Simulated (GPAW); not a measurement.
# A GW chain in GPAW: Li2O (Fm-3m)

How does a plane-wave GW calculation on Li2O (Fm-3m) run from the first input to the gap?

Calculated with GPAW 26.7.0; PBE and many-body steps on it, plane waves.

## 1. Starting point

Symmetry: Fm-3m, No. 225, cubic system. The conventional cell has a = 4.610 Å, b = 4.610 Å, c = 4.610 Å, α = 90.00°, β = 90.00°, γ = 90.00°. Li has 4 O at 2.00 Å nearest. Nearest to O lie 8 Li at 2.00 Å. Farther neighbours and most contacts between anions are not listed.

The cell and positions come from the Crystallography Open Database and are kept as given unless a step says otherwise.

## 2. Ground state

This step: GPAW 26.7.0; DFT, PBE, plane waves, PAW.

The ground-state density comes first.

run.py

```python
import json
import numpy as np
from gpaw.mpi import world
from ase import Atoms
from gpaw import GPAW, PW, FermiDirac

atoms = Atoms(['Li', 'Li', 'O'],
    cell=[[0.0000000000, 2.3050000000, 2.3050000000],
      [2.3050000000, 0.0000000000, 2.3050000000],
      [2.3050000000, 2.3050000000, 0.0000000000]],
    scaled_positions=[[0.2500000000, 0.2500000000, 0.2500000000],
      [0.7500000000, 0.7500000000, 0.7500000000],
      [0.0000000000, 0.0000000000, 0.0000000000]],
    pbc=(True, True, True))
calc = GPAW(mode=PW(600),
    xc='PBE',
    kpts={'size': (8, 8, 8), 'gamma': True},
    occupations=FermiDirac(0.001),
    nbands=-7,
    convergence={'density': 1e-6, 'bands': -3},
    maxiter=100,
    txt='gs.txt')
atoms.calc = calc
res = {'energy': atoms.get_potential_energy()}
kpts = calc.get_ibz_k_points()
res['kpts'] = kpts
res['eigenvalues'] = [calc.get_eigenvalues(kpt=k) for k in range(len(kpts))]
res['n_electrons'] = calc.get_number_of_electrons()
calc.write('gs.gpw')

if world.rank == 0:
    with open('result.json', 'w') as f:
        json.dump(res, f, default=lambda x: x.tolist())
```

On the command line:

```
mpirun -n 4 gpaw python run.py
```

The log of the run:

```text
__  _  _
 | _ |_)|_||  |
 |__||  | ||/\| - 26.7.0

Input parameters:
  mode=PW(ecut=600.0),
  convergence={'density': 1e-06, 'bands': -3},
  kpts=MonkhorstPack(size=(8, 8, 8), gamma=True),
  maxiter=100,
  nbands=-7,
  occupations=Occupations(name='fermi-dirac', width=0.001, fixmagmom=False),
  xc=XC(name='PBE')
  [... matrices ...]
Diagonalizing LCAO Hamiltonian
Converting LCAO to pw mode

                  Li

           Li

       O

Atoms  # Å, Bohr magnetons
|   | symbol |        x |        y |        z |    initial magnetic moments |
| 0 |     Li | 1.152500 | 1.152500 | 1.152500 | ( 0.0000,  0.0000,  0.0000) |
| 1 |     Li | 3.457500 | 3.457500 | 3.457500 | ( 0.0000,  0.0000,  0.0000) |
| 2 |      O | 0.000000 | 0.000000 | 0.000000 | ( 0.0000,  0.0000,  0.0000) |

Unit cell  # Å
| periodic |        x |        y |        z |  lengths |    angles |
|      yes | 0.000000 | 2.305000 | 2.305000 | 3.259762 | 60.000000 |
|      yes | 2.305000 | 0.000000 | 2.305000 | 3.259762 | 60.000000 |
|      yes | 2.305000 | 2.305000 | 0.000000 | 3.259762 | 60.000000 |

Number of symmetries: 48
Symmetry operations  # r_c * U_cc + t_c -> r_c
|    | kind |            matrix            |
|  0 |  σ   |  1, 0, 0,  1, 0,-1,  1,-1, 0 |
|  1 |  C2  |  1, 0, 0,  1,-1, 0,  1, 0,-1 |
|  2 |  E   |  1, 0, 0,  0, 1, 0,  0, 0, 1 |
|  3 |  σ   |  1, 0, 0,  0, 0, 1,  0, 1, 0 |
|  4 |  C4  |  1, 0,-1,  1, 0, 0,  1,-1, 0 |
|  5 |  S6  |  1, 0,-1,  1,-1, 0,  1, 0, 0 |
|  6 |  σ   |  1, 0,-1,  0, 1,-1,  0, 0,-1 |
|  7 |  C3  |  1, 0,-1,  0, 0,-1,  0, 1,-1 |
|  8 |  S6  |  1,-1, 0,  1, 0, 0,  1, 0,-1 |
|  9 |  C4  |  1,-1, 0,  1, 0,-1,  1, 0, 0 |
| 10 |  C3  |  1,-1, 0,  0,-1, 1,  0,-1, 0 |
| 11 |  σ   |  1,-1, 0,  0,-1, 0,  0,-1, 1 |
| 12 |  σ   |  0, 1, 0,  1, 0, 0,  0, 0, 1 |
| 13 |  C4  |  0, 1, 0,  0, 1,-1, -1, 1, 0 |
| 14 |  C3  |  0, 1, 0,  0, 0, 1,  1, 0, 0 |
| 15 |  S6  |  0, 1, 0, -1, 1, 0,  0, 1,-1 |
| 16 |  C2  |  0, 1,-1,  1, 0,-1,  0, 0,-1 |
| 17 |  σ   |  0, 1,-1,  0, 1, 0, -1, 1, 0 |
| 18 |  S4  |  0, 1,-1,  0, 0,-1,  1, 0,-1 |
| 19 |  C4  |  0, 1,-1, -1, 1, 0,  0, 1, 0 |
| 20 |  C3  |  0, 0, 1,  1, 0, 0,  0, 1, 0 |
| 21 |  σ   |  0, 0, 1,  0, 1, 0,  1, 0, 0 |
| 22 |  S6  |  0, 0, 1,  0,-1, 1, -1, 0, 1 |
| 23 |  C4  |  0, 0, 1, -1, 0, 1,  0,-1, 1 |
| 24 |  S4  |  0, 0,-1,  1, 0,-1,  0, 1,-1 |
| 25 |  C3  |  0, 0,-1,  0, 1,-1,  1, 0,-1 |
| 26 |  C2  |  0, 0,-1,  0,-1, 0, -1, 0, 0 |
| 27 |  S6  |  0, 0,-1, -1, 0, 0,  0,-1, 0 |
| 28 |  S4  |  0,-1, 1,  1,-1, 0,  0,-1, 0 |
| 29 |  C4  |  0,-1, 1,  0, 0, 1, -1, 0, 1 |
| 30 |  C2  |  0,-1, 1,  0,-1, 0,  1,-1, 0 |
| 31 |  σ   |  0,-1, 1, -1, 0, 1,  0, 0, 1 |
| 32 |  C3  |  0,-1, 0,  1,-1, 0,  0,-1, 1 |
| 33 |  S6  |  0,-1, 0,  0, 0,-1, -1, 0, 0 |
| 34 |  S4  |  0,-1, 0,  0,-1, 1,  1,-1, 0 |
| 35 |  C2  |  0,-1, 0, -1, 0, 0,  0, 0,-1 |
| 36 |  C2  | -1, 1, 0,  0, 1, 0,  0, 1,-1 |
| 37 |  S6  | -1, 1, 0,  0, 1,-1,  0, 1, 0 |
| 38 |  S4  | -1, 1, 0, -1, 0, 1, -1, 0, 0 |
| 39 |  C3  | -1, 1, 0, -1, 0, 0, -1, 0, 1 |
| 40 |  S6  | -1, 0, 1,  0, 0, 1,  0,-1, 1 |
| 41 |  C2  | -1, 0, 1,  0,-1, 1,  0, 0, 1 |
| 42 |  C3  | -1, 0, 1, -1, 1, 0, -1, 0, 0 |
| 43 |  S4  | -1, 0, 1, -1, 0, 0, -1, 1, 0 |
| 44 |  C2  | -1, 0, 0,  0, 0,-1,  0,-1, 0 |
| 45 |  i   | -1, 0, 0,  0,-1, 0,  0, 0,-1 |
| 46 |  σ   | -1, 0, 0, -1, 1, 0, -1, 0, 1 |
| 47 |  C2  | -1, 0, 0, -1, 0, 1, -1, 1, 0 |

BZ-sampling:
  Number of BZ points: 512
  Number of IBZ points: 29

  Monkhorst-Pack size: [8, 8, 8]
  Monkhorst-Pack shift: [0.0625, 0.0625, 0.0625]

K-points  # in reciprocal-cell coordinates
|     |                                coordinates |     weight |
|   0 | (  0.00000000,   0.00000000,   0.00000000) | 0.00195312 |
|   1 | (  0.12500000,   0.12500000,   0.00000000) | 0.01171875 |
|   2 | (  0.12500000,   0.12500000,   0.12500000) | 0.01562500 |
|   3 | (  0.25000000,   0.12500000,   0.12500000) | 0.02343750 |
|   4 | (  0.25000000,   0.25000000,   0.00000000) | 0.01171875 |
|   5 | (  0.25000000,   0.25000000,   0.12500000) | 0.04687500 |
|   6 | (  0.25000000,   0.25000000,   0.25000000) | 0.01562500 |
|   7 | (  0.37500000,   0.25000000,  -0.37500000) | 0.04687500 |
|   8 | (  0.37500000,   0.25000000,   0.12500000) | 0.04687500 |
|   9 | (  0.37500000,   0.25000000,   0.25000000) | 0.04687500 |
| ... |                                            |            |
|  28 | (  0.50000000,   0.50000000,   0.50000000) | 0.00781250 |

Plane wave coefficients: 869
Cutoff: 600.0 eV

Spin-components: 1 (collinear spins)
Bands:           11
Projectors:      11
Spin-degeneracy: 2
Datatype:        complex128

  Storage: CPU
  Wave functions: 4_435_376 bytes (1_108_844 per core)
  Projectors: 8_064_320 bytes (2_016_080 per core)
  [... matrices ...]
Parallelization:
  kpt:    4
  domain: 1
  band:   1

Density:
  Valence electrons: 8.0
  Components: 1
  Grid points: [20 20 20]
  Charge: 0.0  # |e|

Potential:
  Grid points: [20 20 20]

species:
  Li:
    name:    Lithium
    Z:       3.0
    valence: 1
    core:    2
    charge:  0.0  # [|e|]
    compensation charges:
      type: gauss
      rc: 0.33  # [Å]
      lmax: 2
    cutoffs:
      filter: 1.91  # [Å]
      core: 2.55  # [Å]
    projectors
    | kind |    occ | energy [eV] | rcut [Å] |
    |   2s |  1.000 |      -2.874 |    1.058 |
    |   2p |  0.000 |      -1.090 |    1.058 |
    |    s |        |      24.337 |    1.058 |

    Using partial waves for Li as LCAO basis

  O:
    name:    Oxygen
    Z:       8.0
    valence: 6
    core:    2
    charge:  0.0  # [|e|]
    compensation charges:
      type: gauss
      rc: 0.21  # [Å]
      lmax: 2
    cutoffs:
      filter: 1.17  # [Å]
      core: 0.83  # [Å]
    projectors
    | kind |    occ | energy [eV] | rcut [Å] |
    |   2s |  2.000 |     -23.961 |    0.688 |
    |   2p |  4.000 |      -9.029 |    0.598 |
    |    s |        |       3.251 |    0.688 |
    |    p |        |      18.182 |    0.598 |
    |    d |        |       0.000 |    0.619 |

    Using partial waves for O as LCAO basis

Reference energy: -2446.427942  # eV

eigensolver:
  PPCG
  Converge bands: -3
  niter=2

density mixing:
  MSR1-Mixer
  Pratt-step length: 0.05
  Maximum mixing coefficient: 0.75
  Old densities: 10
  SVD Regularization: 0.005
  Good broyden scale: 1.0
  Trust region scale: 1.0
  Backstep threshold: 4.0
  History deletion threshold: 6.0
  Fourier metric: weight=20.0, sigma=0.015

occupation numbers:
  Fermi-Dirac:
    width: 0.0010  # eV

poisson solver:
  ecut: 4800.0  # eV

xc functional:
  name: PBE with 2 nearest neighbor stencil

Initialization done in: 1.095 s

convergence criteria:
- Maximum integral of absolute [dens]ity change: 1e-06 electrons / valence electron
- Maximum [total energy] change in last 3 cyles: 0.0005 eV / valence electron
- Maximum integral of absolute [eigenst]ate change: 4e-08 eV^2 / valence electron
maximum number of iterations: 100

SCF iterations
|iter     |     time |      energy | eigst |  dens |
|iter:   1|  |  -15.175008 | +0.93 |       |
|iter:   2|  |  -14.949133 | -1.48 | -0.75 |
|iter:   3|  |  -14.338775 | -1.39 | -0.80 |
|iter:   4|  |  -14.336104 | -2.51 | -1.25 |
|iter:   5|  |  -14.343391 | -2.48 | -1.52 |
|iter:   6|  |  -14.343511 | -4.92 | -2.61 |
|iter:   7|  |  -14.343545c| -5.28 | -2.95 |
|iter:   8|  |  -14.343545c| -7.64c| -4.29 |
|iter:   9|  |  -14.343545c| -7.91c| -4.68 |
|iter:  10|  |  -14.343545c| -9.13c| -5.98 |
|iter:  11|  |  -14.343545c|-10.23c| -6.42c|

Converged in 11 steps
SCF loop duration: 1.195 s (0.109 s/step)
Energy contributions relative to reference atoms: (reference = -2446.427942)
  [... matrices ...]
Energy contributions:
  Kinetic:          16.588980
  Coulomb:         -14.821550
  Zero:              0.159017
  External:          0.000000
  Xc:              -16.269991
  Entropy:          -0.000000
  Spinorbit:         0.000000
  ----------------------------
  Free energy:     -14.343545
  Extrapolated:    -14.343545

dipole moment: (-12.933402, -12.933402, -12.933402)  # |e|*Ang

Fermi level: 3.082
Eigenvalues  # (at kpt = [0.000, 0.000, 0.000])
| band index |      eig [eV] | occ [0-2] |
|          0 |       -14.106 |     2.000 |
|          1 |         1.382 |     2.000 |
|          2 |         1.382 |     2.000 |
|          3 |         1.382 |     2.000 |
|          4 |         6.680 |     0.000 |
|          5 |        13.379 |     0.000 |
|          6 |        13.379 |     0.000 |
|          7 |        13.379 |     0.000 |
|          8 |        20.570 |     0.000 |
|          9 |        20.570 |     0.000 |
|         10 |        20.570 |     0.000 |

Gap: 4.988 eV
Transition (v -> c):
  (s=0, k=0, n=3, [0.00, 0.00, 0.00]) -> (s=0, k=24, n=4, [0.50, 0.50, 0.00])
Direct/indirect transitions are different
Direct gap: 5.297 eV
Transition at: (s=0, k=0, n=3, [0.00, 0.00, 0.00])
# Writing to gs.gpw (mode='')
  [... matrices ...]
```

The job ended after 3.8 s (4 MPI ranks of Arm Neoverse V2, shared host; peak memory 0.58 GiB; 15 s of CPU time).

This step gave:

- total energy: -14.34 eV
- gap: 4.988 eV
- k of the valence top: 0, 0, 0
- k of the conduction bottom: 0.5, 0.5, 0
- least direct gap: 5.297 eV

The gap is indirect, with the least direct gap 0.31 eV higher.

## 3. Bands along the symmetry lines

The cheap functional maps the bands first; the places of the edges decide which points the dearer methods must see.

run.py

```python
import json
import numpy as np
from gpaw.mpi import world
from gpaw import GPAW

path = [[0.000000, 0.000000, 0.000000],
    [0.062500, 0.000000, 0.062500],
    [0.125000, 0.000000, 0.125000],
    [0.187500, 0.000000, 0.187500],
    [0.250000, 0.000000, 0.250000],
    [0.312500, 0.000000, 0.312500],
    [0.375000, 0.000000, 0.375000],
    [0.437500, 0.000000, 0.437500],
    [0.500000, 0.000000, 0.500000],
    [0.515625, 0.031250, 0.515625],
    [0.531250, 0.062500, 0.531250],
    [0.546875, 0.093750, 0.546875],
    [0.562500, 0.125000, 0.562500],
    [0.578125, 0.156250, 0.578125],
    [0.593750, 0.187500, 0.593750],
    [0.609375, 0.218750, 0.609375],
    [0.625000, 0.250000, 0.625000],
    [0.375000, 0.375000, 0.750000],
    [0.328125, 0.328125, 0.656250],
    [0.281250, 0.281250, 0.562500],
    [0.234375, 0.234375, 0.468750],
    [0.187500, 0.187500, 0.375000],
    [0.140625, 0.140625, 0.281250],
    [0.093750, 0.093750, 0.187500],
    [0.046875, 0.046875, 0.093750],
    [0.000000, 0.000000, 0.000000],
    [0.062500, 0.062500, 0.062500],
    [0.125000, 0.125000, 0.125000],
    [0.187500, 0.187500, 0.187500],
    [0.250000, 0.250000, 0.250000],
    [0.312500, 0.312500, 0.312500],
    [0.375000, 0.375000, 0.375000],
    [0.437500, 0.437500, 0.437500],
    [0.500000, 0.500000, 0.500000],
    [0.500000, 0.468750, 0.531250],
    [0.500000, 0.437500, 0.562500],
    [0.500000, 0.406250, 0.593750],
    [0.500000, 0.375000, 0.625000],
    [0.500000, 0.343750, 0.656250],
    [0.500000, 0.312500, 0.687500],
    [0.500000, 0.281250, 0.718750],
    [0.500000, 0.250000, 0.750000],
    [0.500000, 0.218750, 0.718750],
    [0.500000, 0.187500, 0.687500],
    [0.500000, 0.156250, 0.656250],
    [0.500000, 0.125000, 0.625000],
    [0.500000, 0.093750, 0.593750],
    [0.500000, 0.062500, 0.562500],
    [0.500000, 0.031250, 0.531250],
    [0.500000, 0.000000, 0.500000]]
calc = GPAW('gs.gpw').fixed_density(kpts=path,
    symmetry='off',
    nbands=14,
    convergence={'bands': 10},
    txt='bands.txt')
res = {}
kpts = calc.get_ibz_k_points()
res['kpts'] = kpts
res['eigenvalues'] = [calc.get_eigenvalues(kpt=k) for k in range(len(kpts))]
res['n_electrons'] = calc.get_number_of_electrons()

if world.rank == 0:
    with open('result.json', 'w') as f:
        json.dump(res, f, default=lambda x: x.tolist())
```

On the command line:

```
mpirun -n 4 gpaw python run.py
```

The log of the run:

```text
Diagonalizing LCAO Hamiltonian
Converting LCAO to pw mode
convergence criteria:
- Maximum integral of absolute [eigenst]ate change: 4e-08 eV^2 / valence electron
maximum number of iterations: 100

SCF iterations
|iter     |     time |      energy | eigst |  dens |
|iter:   1|  |             | +1.87 |       |
|iter:   2|  |             | -0.57 |       |
|iter:   3|  |             | -2.66 |       |
|iter:   4|  |             | -4.33 |       |
|iter:   5|  |             | -6.18 |       |
|iter:   6|  |             | -7.75c|       |
SCF steps: 6
  __  _  _
 | _ |_)|_||  |
 |__||  | ||/\| - 26.7.0

Input parameters:
  mode=PW(ecut=600.0),
  convergence={'bands': 10},
  gpts=array([20, 20, 20]),
  kpts=KPoints(kpts=array([[0.      , 0.      , 0.      ],
         [0.0625  , 0.      , 0.0625  ],
         [0.125   , 0.      , 0.125   ],
         [0.1875  , 0.      , 0.1875  ],
[...]
[0.515625, 0.03125 , 0.515625],
[...]
[0.546875, 0.09375 , 0.546875],
[...]
[0.578125, 0.15625 , 0.578125],
[...]
[0.609375, 0.21875 , 0.609375],
[...]
[0.328125, 0.328125, 0.65625 ],
[...]
[0.234375, 0.234375, 0.46875 ],
[...]
[0.140625, 0.140625, 0.28125 ],
[...]
[0.046875, 0.046875, 0.09375 ],
[...]
[0.5     , 0.0625  , 0.5625  ],
         [0.5     , 0.03125 , 0.53125 ],
         [0.5     , 0.      , 0.5     ]])),
  maxiter=100,
  nbands=14,
  occupations=Occupations(name='fermi-dirac', width=0.001, fixmagmom=False),
  parallel={},
  symmetry=Symmetry(point_group=False, time_reversal=False),
  xc=XC(name='PBE')
  [... matrices ...]
timing:  # [seconds]
  Total: 0.023  # ━━━━━━━━━━━━━━━━━━━━━━━━━━━━━━━━━━━━━━━━━━━━━━━━━━━━━━━━━━━
```

Wall time 3.5 s (4 MPI ranks); peak memory 0.58 GiB.

Numbers from this step:

- gap: 4.988 eV
- k of the valence top: 0, 0, 0
- k of the conduction bottom: 0.5, 0, 0.5
- least direct gap: 5.297 eV

The gap is 4.988 eV, as in the run before at this level.

Electronic bands along the path, in eV, zero at the top of the highest filled band; v1 is the highest filled band, c1 the lowest empty one:

| point | v4 | v3 | v2 | v1 | c1 | c2 | c3 | c4 |
| --- | --- | --- | --- | --- | --- | --- | --- | --- |
| Γ | -15.49 | 0.00 | 0.00 | 0.00 | 5.30 | 12.00 | 12.00 | 12.00 |
| halfway | -15.33 | -1.07 | -0.75 | -0.75 | 6.12 | 12.63 | 12.63 | 13.67 |
| X | -15.17 | -1.61 | -1.40 | -1.40 | 4.99 | 13.63 | 13.63 | 14.83 |
| halfway | -15.17 | -1.62 | -1.59 | -1.32 | 5.46 | 12.97 | 13.55 | 14.73 |
| U | -15.17 | -2.04 | -1.52 | -1.10 | 6.58 | 11.68 | 13.39 | 14.43 |
| jump to K | -15.17 | -2.04 | -1.52 | -1.10 | 6.58 | 11.68 | 13.39 | 14.43 |
| halfway | -15.32 | -1.73 | -0.80 | -0.23 | 7.11 | 11.18 | 12.80 | 13.97 |
| Γ | -15.49 | 0.00 | 0.00 | 0.00 | 5.30 | 12.00 | 12.00 | 12.00 |
| halfway | -15.36 | -1.56 | -0.23 | -0.23 | 6.72 | 11.79 | 12.49 | 12.49 |
| L | -15.23 | -2.80 | -0.45 | -0.45 | 9.25 | 9.88 | 12.15 | 12.15 |
| halfway | -15.19 | -2.48 | -1.01 | -0.81 | 7.99 | 10.31 | 13.16 | 13.51 |
| W | -15.16 | -1.84 | -1.50 | -1.50 | 7.21 | 10.48 | 14.21 | 14.21 |
| halfway | -15.17 | -1.63 | -1.58 | -1.43 | 5.90 | 12.18 | 13.80 | 14.64 |
| X | -15.17 | -1.61 | -1.40 | -1.40 | 4.99 | 13.63 | 13.63 | 14.83 |

The electronic bands as a text plot (rows in eV, shown from -8.0 to 11.0 only):

```
   10.6 |                  +++++               ++     ++++++
    9.8 |                                        +++++
    9.0 |                                       +++++
    8.2 |                   ++                 +     ++
    7.4 |                  +  +++            ++        +++++
    6.6 |                ++      ++         +               +
    5.8 |  ++++++++    ++          +++   +++                 ++
    5.1 |++        ++++               +++                      ++
    4.3 |
    3.5 |
    2.7 |
    1.9 |
    1.1 |
    0.3 |**                        ********
   -0.5 | ******           ***********  ***************
   -1.3 |     ****************** **        **         ***********
   -2.1 |               *********            ***       ******
   -2.9 |                                       *******
   -3.6 |
   -4.4 |
   -5.2 |
   -6.0 |
   -6.8 |
   -7.6 |
         Γ           X  U|K            Γ         L        W     X
```

## 4. Empty states on the mesh, 6×6×6 mesh, 87 bands

The sums over transitions need many empty states on a uniform mesh; this step solves for them.

run.py

```python
import json
import numpy as np
from gpaw.mpi import world
from gpaw import GPAW

calc = GPAW('gs.gpw').fixed_density(kpts={'size': (6, 6, 6), 'gamma': True},
    parallel={'domain': 1, 'band': 1},
    txt='nscf.txt')
calc.diagonalize_full_hamiltonian(nbands=87)
calc.write('full.gpw', mode='all')
res = {}
kpts = calc.get_ibz_k_points()
res['kpts'] = kpts
res['eigenvalues'] = [calc.get_eigenvalues(kpt=k) for k in range(len(kpts))]
res['n_electrons'] = calc.get_number_of_electrons()

if world.rank == 0:
    with open('result.json', 'w') as f:
        json.dump(res, f, default=lambda x: x.tolist())
```

On the command line:

```
mpirun -n 4 gpaw python run.py
```

The log of the run:

```text
Diagonalizing LCAO Hamiltonian
Converting LCAO to pw mode
convergence criteria:
- Maximum integral of absolute [eigenst]ate change: 4e-08 eV^2 / valence electron
maximum number of iterations: 100

SCF iterations
|iter     |     time |      energy | eigst |  dens |
|iter:   1|  |             | +0.95 |       |
|iter:   2|  |             | -1.54 |       |
|iter:   3|  |             | -3.94 |       |
|iter:   4|  |             | -6.26 |       |
|iter:   5|  |             | -7.60c|       |
SCF steps: 5
  __  _  _
 | _ |_)|_||  |
 |__||  | ||/\| - 26.7.0

Input parameters:
  mode=PW(ecut=600.0),
  convergence={'density': 1e-06, 'bands': -3},
  gpts=array([20, 20, 20]),
  kpts=MonkhorstPack(size=(6, 6, 6), gamma=True),
  maxiter=100,
  nbands=11,
  occupations=Occupations(name='fermi-dirac', width=0.001, fixmagmom=False),
  parallel={'domain': 1, 'band': 1},
  xc=XC(name='PBE')
Matrix size: 869x869
# Writing to full.gpw (mode='all')
  [... matrices ...]

timing:  # [seconds]
  Total: 2.261  # ━━━━━━━━━━━━━━━━━━━━━━━━━━━━━━━━━━━━━━━━━━━━━━━━━━━━━━━━━━━
```

Elapsed: 5.2 s, on 4 MPI ranks; peak memory 0.87 GiB; 20 s of CPU time.

This step gave:

```
gap                                                           : 4.988 eV
k of the valence top                                          : 0, 0, 0
k of the conduction bottom                                    : 0.5, 0.5, 0
least direct gap                                              : 5.297 eV
k points computed                                             : 16
lowest point of the top converged band, above the valence top : 117.9489 eV
```

On this mesh the gap is 4.988 eV.

[end of part 1 of 2]

[Paths, hosts, dates, memory and timing lines, banners, echoed tables and standing remarks are left out of the program output.]

[Logs are printed without paths, hosts, clocks, repeated set-up lines and the standing remarks that a program may print on its own settings, such as how far it seeks lower states.]

[Runs of the session that timed out or met a known fault of the program may be left out.]

[Hosts, paths, dates, database ids (printed as entryN), source tags and the programs' standing remarks are cut or masked in the printed files.]
